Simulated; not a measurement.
# Magnetic state of NaTiO2 from several starts

Wanted: the moments of NaTiO2 and the energy of each order that was tried.

Program: an electronic-structure code. Level of theory: r²SCAN with U = 1.2 eV on Ti d; plane-wave spin-polarised DFT, collinear, default PAW files, self-consistent single point. Results are calculated unless marked as measured.

**1. Starting point**

Symmetry: R-3m, No. 166, trigonal system. The conventional cell has a = 3.013 Å, b = 3.013 Å, c = 16.197 Å, α = 90.00°, β = 90.00°, γ = 120.00°. Na has 6 O at 2.35 Å nearest. Nearest to Ti lie 6 O at 2.07 Å. Nearest to O lie 3 Ti at 2.07 Å and 3 Na at 2.35 Å. Farther neighbours and most contacts between anions are not listed.

Coordinates:

```cif
data_structure
_symmetry_space_group_name_H-M 'P 1'
_symmetry_Int_Tables_number 1
_cell_length_a 5.6724
_cell_length_b 5.6724
_cell_length_c 5.6724
_cell_angle_alpha 30.805
_cell_angle_beta 30.805
_cell_angle_gamma 30.805
_cell_volume 42.45
loop_
_atom_site_label
_atom_site_type_symbol
_atom_site_fract_x
_atom_site_fract_y
_atom_site_fract_z
_atom_site_occupancy
Na1 Na 0.00000 0.00000 0.00000 1
Ti2 Ti 0.50000 0.50000 0.50000 1
O3 O 0.76380 0.76380 0.76380 1
O4 O 0.23620 0.23620 0.23620 1
```

This is not the lowest state: the start «ferro +» had converged 10 meV an atom lower before its run was cut in a later stage, so the results are those of an excited state.

**2. Start 1: ferro +**

All moments start parallel, the simplest order.

Input file input.yaml:

```yaml
crystal:
  lattice:
    - [1.50659145, 0.8698309792, 5.3990454898]
    - [-1.50659145, 0.8698309792, 5.3990454898]
    - [0.0, -1.7396619585, 5.3990454898]
  atoms:
    - { symbol: Na, position: [0.0, 0.0, 0.0] }
    - { symbol: Ti, position: [0.5, 0.5, 0.5], spin: 1.0 }
    - { symbol: O, position: [0.76380361, 0.76380361, 0.76380361] }
    - { symbol: O, position: [0.23619639, 0.23619639, 0.23619639] }
magnetization:
  spin_polarized: true
kpoints:
  mp_grid: { grid: [12, 12, 12] }
hamiltonian:
  xc: r2scan
  hubbard: { sites: [{ species: Ti, l: d, u_eff: 1.2 }] }
scf:
  occupations: { method: fermi_dirac, width: 0.1 }
checkpoint:
  write: ground.run
  compress: false
  write_wavefunctions: false
  write_every: 100000
```

Started as:

```console
$ dft run input.yaml --threads 2 --pin off --max-ram 5120MiB --backend cpu --events-out ev --progress --plain --runs-dir out
```

Numbers of over 12 decimals in the logs are rounded to 6 here.

Output:

```text
basis.fft_grid_basis auto: the FFT boxes are laid along the combinations [[1, 0, -1], [0, 1, -1], [0, 0, 1]] of the cell's own vectors, 3.013, 3.013 and 5.672 Å long. The dense box has 24×24×45 points. Along the cell's own vectors, as sized, it would have 45×45×45, 3.52 times as many. Of the 12 symmetry operations that the crystal satisfies within crystal.symmetry.tolerance (time reversal apart; of a slab, those that [...]
Na: projections on atomic orbitals take those of the free atom [He] 2s2 2p6 3s1, of charge +0.00 (hamiltonian.pseudopotentials.projection_atoms); the dataset's partial waves leave at most 1.8e-8 of an orbital's norm unspanned inside its sphere
Ti: projections on atomic orbitals take those of the free atom [Ne] 3s2 3p6 3d2 4s2, of charge +0.00 (hamiltonian.pseudopotentials.projection_atoms); the dataset's partial waves leave at most 4.1e-7 of an orbital's norm unspanned inside its sphere
O: projections on atomic orbitals take those of the free atom [He] 2s2 2p4, of charge +0.00 (hamiltonian.pseudopotentials.projection_atoms); the dataset's partial waves leave at most 1.9e-8 of an orbital's norm unspanned inside its sphere
Engine: dft, aarch64-unknown-linux-gnu
Pseudopotentials: kind: paw
Pseudopotential: Na, paw, valence charge 9, recommended cutoff 500 eV (meta_gga), Na.paw
Pseudopotential: Ti, paw, valence charge 12, recommended cutoff 500 eV (meta_gga), Ti.paw
Pseudopotential: O, paw, valence charge 6, recommended cutoff 500 eV (meta_gga), O.paw
Functional definition: r2SCAN
  parameter k0 = 0.174
  parameter k1 = 0.065
  parameter a1 = 4.9479
  exchange = r2scan_x(k0 = k0, k1 = k1, a1 = a1)
  correlation = r2scan_c
Crystal: 4 atoms, lattice volume = 42.452 Å³
Basis set: ecut = 500 eV, 1087 PW (Γ), FFT grids on a1−a3, a2−a3, a3, exchange–correlation on 96×96×180 points (64 copies of the dense FFT grid, shifted against one another)
Bands: 21, of which v1, the nominal top of the filled ones, is band 17 counted from 1 (16 counted from 0)
Symmetry: 12 space group operations
Space group: R-3m (ITA 166), of the structure as read, at distance tolerance 3.5e-5 Å
Magnetic group: BNS 166.97 (UNI 1327), of the structure as read, at distance tolerance 3.5e-5 Å
k-points: 189 of 1728
Non-local potential: Na, projectors of the file, l = 0: 3, l = 1: 2, l = 2: 1
Non-local potential: Ti, projectors of the file, l = 0: 3, l = 1: 2, l = 2: 3, l = 3: 1
Non-local potential: O, projectors of the file, l = 0: 2, l = 1: 2, l = 2: 1
PAW form: soft (Blöchl's): semilocal exchange-correlation on the pseudo side does not see the compensation charge
PAW frozen core: Na, regenerated for the run's functional (the file was generated under x = pbe(κ = 0.804, μ = 0.219515), c = pbe(β = 0.066725))
PAW frozen core: Ti, regenerated for the run's functional (the file was generated under x = pbe(κ = 0.804, μ = 0.219515), c = pbe(β = 0.066725))
[...]
SCF iter   1: F=—  HF=-5134.513191 eV  |F-HF|=—  |Δ(HF+E_count)|=         —  Δρ=3.89e-2 (↑3.66e-2 ↓3.89e-2)  dr2=1.28e0  dr2_τ=3.21e-2  dr2_m=5.63e-2  M=0.924 μB ∫|m|=0.994 μB  β_m=0.30  ethr=3.10e-3  ⟨swp⟩=5.1  Hψ=30329  notcnv=0
preconditioner: auto → Kerker (q_TF=auto, 2.616 Å⁻¹)  [metal: Δε(μ)=0.009 eV  Ē_g=11.313 eV  σ=0.100 eV  W_gap=0.02  n_scr=16 (ndim 8)  ℏωp=23.5 eV  f_vac=0.000  D(μ)=1.50/eV (n_scr^D=10)]
spin=Collinear: Kerker preconditioning applied to the charge; magnetization (m = ρ↑ − ρ↓) channel mixes plain (no charge-response kernel on spin).
SCF iter   2: F=—  HF=-5134.687252 eV  |F-HF|=—  |Δ(HF+E_count)|=   1.74e-1  Δρ=2.68e-2 (↑2.51e-2 ↓2.68e-2)  dr2=7.08e-1  dr2_τ=1.31e-2  dr2_m=2.70e-2  M=0.976 μB ∫|m|=1.030 μB  β_m=0.30  ethr=3.10e-3  ⟨swp⟩=2.0  Hψ=12221  notcnv=0  κ⁻¹=1.0e0(r=1)
SCF iter   3: F=—  HF=-5134.710844 eV  |F-HF|=—  |Δ(HF+E_count)|=   2.36e-2  Δρ=1.11e-2 (↑9.69e-3 ↓1.11e-2)  dr2=1.24e-1  dr2_τ=2.54e-3  dr2_m=1.54e-2  M=0.990 μB ∫|m|=1.043 μB  β_m=0.30  ethr=2.15e-3  ⟨swp⟩=2.0  Hψ=15499  notcnv=0  κ⁻¹=4.5e-2(r=2)
SCF iter   4: F=—  HF=-5134.745271 eV  |F-HF|=—  |Δ(HF+E_count)|=   3.44e-2  Δρ=7.30e-3 (↑6.69e-3 ↓7.30e-3)  dr2=3.06e-2  dr2_τ=6.36e-4  dr2_m=8.92e-3  M=0.996 μB ∫|m|=1.050 μB  β_m=1.00  ethr=3.77e-4  ⟨swp⟩=2.0  Hψ=13986  notcnv=0  κ⁻¹=3.3e-3(r=3)
SCF iter   5: F=—  HF=-5134.773842 eV  |F-HF|=—  |Δ(HF+E_count)|=   2.86e-2  Δρ=2.59e-3 (↑2.59e-3 ↓2.14e-3)  dr2=5.05e-3  dr2_τ=2.59e-4  dr2_m=5.03e-4  M=0.999 μB ∫|m|=1.066 μB  β_m=1.00  ethr=9.27e-5  ⟨swp⟩=2.0  Hψ=16028  notcnv=0  κ⁻¹=1.2e-4(r=4)
SCF iter   6: F=—  HF=-5134.779013 eV  |F-HF|=—  |Δ(HF+E_count)|=   5.17e-3  Δρ=1.89e-3 (↑1.89e-3 ↓1.10e-3)  dr2=1.66e-3  dr2_τ=8.48e-5  dr2_m=2.05e-4  M=0.999 μB ∫|m|=1.066 μB  β_m=0.30  ethr=1.53e-5  ⟨swp⟩=2.3  Hψ=15433  notcnv=0  κ⁻¹=1.1e-4(r=5)
SCF iter   7: F=—  HF=-5134.783186 eV  |F-HF|=—  |Δ(HF+E_count)|=   4.17e-3  Δρ=1.61e-3 (↑1.61e-3 ↓6.06e-4)  dr2=7.43e-4  dr2_τ=1.63e-5  dr2_m=3.05e-4  M=1.000 μB ∫|m|=1.064 μB  β_m=0.30  ethr=5.03e-6  ⟨swp⟩=2.0  Hψ=13294  notcnv=0  κ⁻¹=1.1e-4(r=6)
SCF iter   8: F=—  HF=-5134.785848 eV  |F-HF|=—  |Δ(HF+E_count)|=   2.66e-3  Δρ=1.47e-3 (↑1.47e-3 ↓5.83e-4)  dr2=1.96e-4  dr2_τ=1.32e-5  dr2_m=3.73e-4  M=1.000 μB ∫|m|=1.063 μB  β_m=0.30  ethr=2.25e-6  ⟨swp⟩=2.7  Hψ=13458  notcnv=0  κ⁻¹=1.3e-5(r=7)
SCF iter   9: F=—  HF=-5134.788089 eV  |F-HF|=—  |Δ(HF+E_count)|=   2.24e-3  Δρ=1.37e-3 (↑1.37e-3 ↓8.12e-4)  dr2=1.41e-4  dr2_τ=8.93e-6  dr2_m=4.25e-4  M=1.000 μB ∫|m|=1.062 μB  β_m=1.20  ethr=5.92e-7  ⟨swp⟩=2.0  Hψ=13287  notcnv=0
Mixer restart at iter 9: flushing history
spin-set hold released at iteration 9 (site moments contracting): the magnetisation degrees of freedom join the quasi-Newton model from the next iteration; the mixer history was flushed
[...]
SCF 1 converged in 20 iterations: F = -5134.798314 eV  dr2 = 5.06e-8
[...]
Symmetry: 4 space group operations
k-points: 476 of 1728
[...]
Starting moments: Σ|m| = 1 μB on 1 of 4 sites; this step starts from the density that it was given
[...]
spin=Collinear: Kerker preconditioning applied to the charge; magnetization (m = ρ↑ − ρ↓) channel mixes plain (no charge-response kernel on spin).
[...]
SCF 2 converged in 7 iterations: F = -5134.839814 eV  dr2 = 4.78e-9
[...]
spin=Collinear: Kerker preconditioning applied to the charge; magnetization (m = ρ↑ − ρ↓) channel mixes plain (no charge-response kernel on spin).
[...]
```

Elapsed: 8 min, on 2 threads of Arm Neoverse V2, shared host; peak memory 2.9 GiB.

The run was cut off at the time limit after its SCF loop had closed; no result of it is taken.

**3. Run 2 (antiferro q=(1/2,1/2,1/2) +−)**

Wavevectors q are in fractions of the reciprocal vectors of the first cell as typed.

Now an order with opposed moments, at the same cutoff and smearing.

This order needs a doubled cell of 8 atoms.

input.yaml, the sections that differ from step 2:

```yaml
crystal:
  lattice:
    - [3.0131829, 1.7396619584, 10.7980909796]
    - [0.0, 1.7396619584, 10.7980909796]
    - [1.50659145, -0.8698309793, 10.7980909796]
  atoms:
    - { symbol: Na, position: [0.0, 0.0, 0.0] }
    - { symbol: Na, position: [0.5, 0.0, 0.0] }
    - { symbol: Ti, position: [0.75, 0.5, 0.5], spin: 1.0 }
    - { symbol: Ti, position: [0.25, 0.5, 0.5], spin: -1.0 }
    - { symbol: O, position: [0.618098195, 0.76380361, 0.76380361] }
    - { symbol: O, position: [0.118098195, 0.76380361, 0.76380361] }
    - { symbol: O, position: [0.881901805, 0.23619639, 0.23619639] }
    - { symbol: O, position: [0.381901805, 0.23619639, 0.23619639] }
kpoints:
  mp_grid: { grid: [6, 12, 12] }
output:
  write_density: true
  write_potential: true
  elf: true
  volumetric_format: npy
# magnetization, hamiltonian, scf, checkpoint: as in step 2
```

Output:

```text
[...]
Crystal: 8 atoms, lattice volume = 84.904 Å³
Basis set: ecut = 500 eV, 2211 PW (Γ), FFT grids on a1−a2, a2, −a2+a3, exchange–correlation on 96×320×96 points (64 copies of the dense FFT grid, shifted against one another)
Bands: 42, of which v1, the nominal top of the filled ones, is band 33 counted from 1 (32 counted from 0)
Symmetry: 12 space group operations
[...]
k-points: 98 of 864
[...]
Starting moments: Σ|m| = 2 μB on 2 of 8 sites
Starting magnetic order: antiferromagnet; a translation exchanges its spin sublattices: spin-degenerate at every k-point
[...]
SCF iter   1: F=—  HF=-10269.029052 eV  |F-HF|=—  |Δ(HF+E_count)|=         —  Δρ=3.78e-2 (↑3.78e-2 ↓3.78e-2)  dr2=2.56e0  dr2_τ=6.41e-2  dr2_m=1.11e-1  M=0.000 μB ∫|m|=1.993 μB  β_m=0.30  ethr=3.10e-3  ⟨swp⟩=5.8  Hψ=16487  notcnv=0
[...]
SCF iter  21: F=-10269.598526 eV  HF=-10269.598526 eV  |F-HF|=3.73e-9  |Δ(HF+E_count)|=   2.63e-7  Δρ=1.32e-6 (↑1.32e-6 ↓1.32e-6)  dr2=2.27e-9  dr2_τ=7.13e-11  dr2_m=5.29e-10  M=0.000 μB ∫|m|=2.087 μB  ethr=7.10e-11  ⟨swp⟩=1.0  Hψ=11973  notcnv=0
SCF 1 converged in 21 iterations: F = -10269.598526 eV  dr2 = 2.27e-9
[...]
Symmetry: 4 space group operations
k-points: 242 of 864
[...]
the translation (0.5, 0, 0) carries every atom to within crystal.symmetry.tolerance of an atom of its element with the starting moment reversed, but both spin channels are solved: the run starts from a saved state that isn't shown to keep it, or this solve from the single point that its walk made first
iter 1 solved again at ethr=3.44e-12 eV; its pass at ethr=1.52e-6 eV (dr2=2.27e-9 eV) is discarded
[...]
SCF iter   2: F=-10269.598526 eV  HF=-10269.598526 eV  |F-HF|=6.93e-10  |Δ(HF+E_count)|=   4.84e-9  Δρ=5.27e-7 (↑5.27e-7 ↓5.27e-7)  dr2=7.52e-10  dr2_τ=8.35e-12  dr2_m=3.46e-11  M=0.000 μB ∫|m|=2.087 μB  ethr=3.44e-12  ⟨swp⟩=1.0  Hψ=76490  notcnv=0
SCF 2 converged in 2 iterations: F = -10269.598526 eV  dr2 = 7.52e-10
this state was not tested for a lower state beside it, because the mixer in use, unlike msr1, does not test its closes by its own steps (another_mixer; see scf.mixing.algorithm and scf.lower_state_search)
SCF converged after 21 iterations
Magnetization: 0.0000 μB (33.0000 up, 33.0000 down)
Absolute magnetization: 2.0866 μB (∫|ρ↑−ρ↓|, with the PAW one-centre terms)
[...]
Per-site moments (μB) at R_I (Å): [(6.703891060008679e-17, 0.967559), (-6.715923177131986e-17, 0.967559), (0.693345, 0.854852), (-0.693345, 0.854852), (5.981703589257663e-5, 0.854852), (-5.981703589224055e-5, 0.854852), (5.981703589224933e-5, 0.854852), (-5.9817035892386475e-5, 0.854852)]
Free energy (F): -10269.598526 eV
[...]
Internal energy: -10269.530940 eV  (E = F + TS)
E sigma→0 (E₀):  -10269.564733 eV
Entropy (-TS):   -0.067586 eV (-8.448 meV/atom)
Fermi energy:    11.627891 eV
[...]
--- Band table (eV; the first three rows and the last of 196) ---
  k-point 0 ↑: bands = [... 29 lower, 7.6883, 7.7597, 7.7597, 11.1473, 11.1473, 12.6188, 13.3686, 13.3686, ... 5 higher]
  k-point 1 ↑: bands = [... 29 lower, 7.4218, 7.5856, 7.6571, 11.1627, 11.2800, 12.6412, 13.3093, 13.4787, ... 5 higher]
  k-point 2 ↑: bands = [... 29 lower, 7.3279, 7.4342, 7.4905, 11.1443, 11.5949, 12.7033, 13.1028, 13.6970, ... 5 higher]
  k-point 97 ↓: bands = [... 29 lower, 7.7215, 7.7270, 7.7270, 11.1474, 11.1474, 12.6336, 13.3687, 13.3687, ... 5 higher]
Occupation matrices written to <dir>
```

It took 90 s on 2 threads; peak memory 2 GiB.

Site moment by atom:

| atom | site moment (μB) |
| --- | --- |
| Na1 | 0.000 |
| Na2 | 0.000 |
| Ti3 | 0.693 |
| Ti4 | -0.693 |
| O5 | 0.000 |
| O6 | 0.000 |
| O7 | 0.000 |
| O8 | 0.000 |

The run ends antiferromagnetic, with moments up to 0.693 μB.

**4. Run 3 (antiferro q=(0,0,1/2) +−)**

The density is converged from the given moments; the state reached depends on that start.

The shells start from the occupation matrices of the lowest run so far, in the hope that the orders share one orbital state.

This order needs a doubled cell of 8 atoms.

This run holds the same structure in another cell (a 11.345 → 5.672 Å, b 10.937 → 5.672 Å, c 10.937 → 11.345 Å, α 15.8 → 30.8°, β 15.4 → 30.8°, γ 15.4 → 30.8°).

Input file input.yaml:

```yaml
crystal:
  lattice:
    - [1.50659145, 0.8698309792, 5.3990454898]
    - [-1.50659145, 0.8698309792, 5.3990454898]
    - [0.0, -3.479323917, 10.7980909796]
  atoms:
    - { symbol: Na, position: [0.0, 0.0, 0.0] }
    - { symbol: Na, position: [0.0, 0.0, 0.5] }
    - { symbol: Ti, position: [0.5, 0.5, 0.25], spin: 1.0 }
    - { symbol: Ti, position: [0.5, 0.5, 0.75], spin: -1.0 }
    - { symbol: O, position: [0.76380361, 0.76380361, 0.381901805] }
    - { symbol: O, position: [0.76380361, 0.76380361, 0.881901805] }
    - { symbol: O, position: [0.23619639, 0.23619639, 0.118098195] }
    - { symbol: O, position: [0.23619639, 0.23619639, 0.618098195] }
magnetization:
  spin_polarized: true
kpoints:
  mp_grid: { grid: [12, 12, 6] }
hamiltonian:
  xc: r2scan
  hubbard:
    occupation_matrices:
      a1_more:
        matrix:
          - [0.2335, 0.0, 0.0, 0.0, 0.0]
          - [0.0, 0.3904, 0.0, 0.0, 0.1404]
          - [0.0, 0.0, 0.3904, 0.1404, 0.0]
          - [0.0, 0.0, 0.1404, 0.3431, 0.0]
          - [0.0, 0.1404, 0.0, 0.0, 0.3431]
      a1_less:
        matrix:
          - [0.0964, 0.0, 0.0, 0.0, 0.0]
          - [0.0, 0.1666, 0.0, 0.0, -0.0578]
          - [0.0, 0.0, 0.1666, -0.0578, 0.0]
          - [0.0, 0.0, -0.0578, 0.1442, 0.0]
          - [0.0, -0.0578, 0.0, 0.0, 0.1442]
    sites:
      - { site: 2, l: d, u_eff: 1.2, starting_ns: [{ spin: up, occupation_matrix: a1_more }, { spin: down, occupation_matrix: a1_less }] }
      - { site: 3, l: d, u_eff: 1.2, starting_ns: [{ spin: up, occupation_matrix: a1_less }, { spin: down, occupation_matrix: a1_more }] }
scf:
  occupations: { method: fermi_dirac, width: 0.1 }
  lower_state_search: "off"
checkpoint:
  write: ground.run
  compress: false
  write_wavefunctions: false
  write_every: 100000
```

Output:

```text
[...]
Crystal: 8 atoms, lattice volume = 84.904 Å³
Basis set: ecut = 500 eV, 2133 PW (Γ), FFT grids on a1−a2, a2, −a1−a2+a3, exchange–correlation on 96×180×160 points (64 copies of the dense FFT grid, shifted against one another)
Bands: 42, of which v1, the nominal top of the filled ones, is band 33 counted from 1 (32 counted from 0)
Symmetry: 4 space group operations
[...]
--- Specified on-site occupations, and those of the state reported ---
  electrons in the specified blocks: 4.8370 specified, 4.8352 found
  site 2 (l=d) ↑: largest change of an orbital's occupation 0.1590; electrons 1.7005 specified, 1.5738 found; spectral distance 0.1433
  site 3 (l=d) ↓: largest change of an orbital's occupation 0.1590; electrons 1.7005 specified, 1.5738 found; spectral distance 0.1433
[...]
Occupation matrices written to <dir>
[key lines of the parts left out:]
SCF converged after 25 iterations
Magnetization: 0.0000 μB (33.0000 up, 33.0000 down)
Free energy (F): -10269.421299 eV
Fermi energy:    11.765536 eV
```

The job ended after 2 min (2 threads; peak memory 1.9 GiB; 3.9 min of CPU time).

Site moment by atom:

| atom | site moment (μB) |
| --- | --- |
| Na1 | 0.000 |
| Na2 | 0.000 |
| Ti3 | 0.537 |
| Ti4 | -0.537 |
| O5 | 0.014 |
| O6 | -0.014 |
| O7 | 0.014 |
| O8 | -0.014 |

The run ends antiferromagnetic, with moments up to 0.537 μB.

(Part 1 of 2 ends here.)

[Logs and program files are shortened in this print: banners, set-up blocks, solver, clock and traceback lines can be left out without a mark of their own.]

[Logs are printed without paths, hosts, clocks, repeated set-up lines and the standing remarks that a program may print on its own settings, such as how far it seeks lower states.]

[Hosts, paths, dates, database ids (printed as entryN), source tags and the programs' standing remarks are cut or masked in the printed files.]

[Where a cell is said to come from a database of computed structures, the database is the Materials Project.]
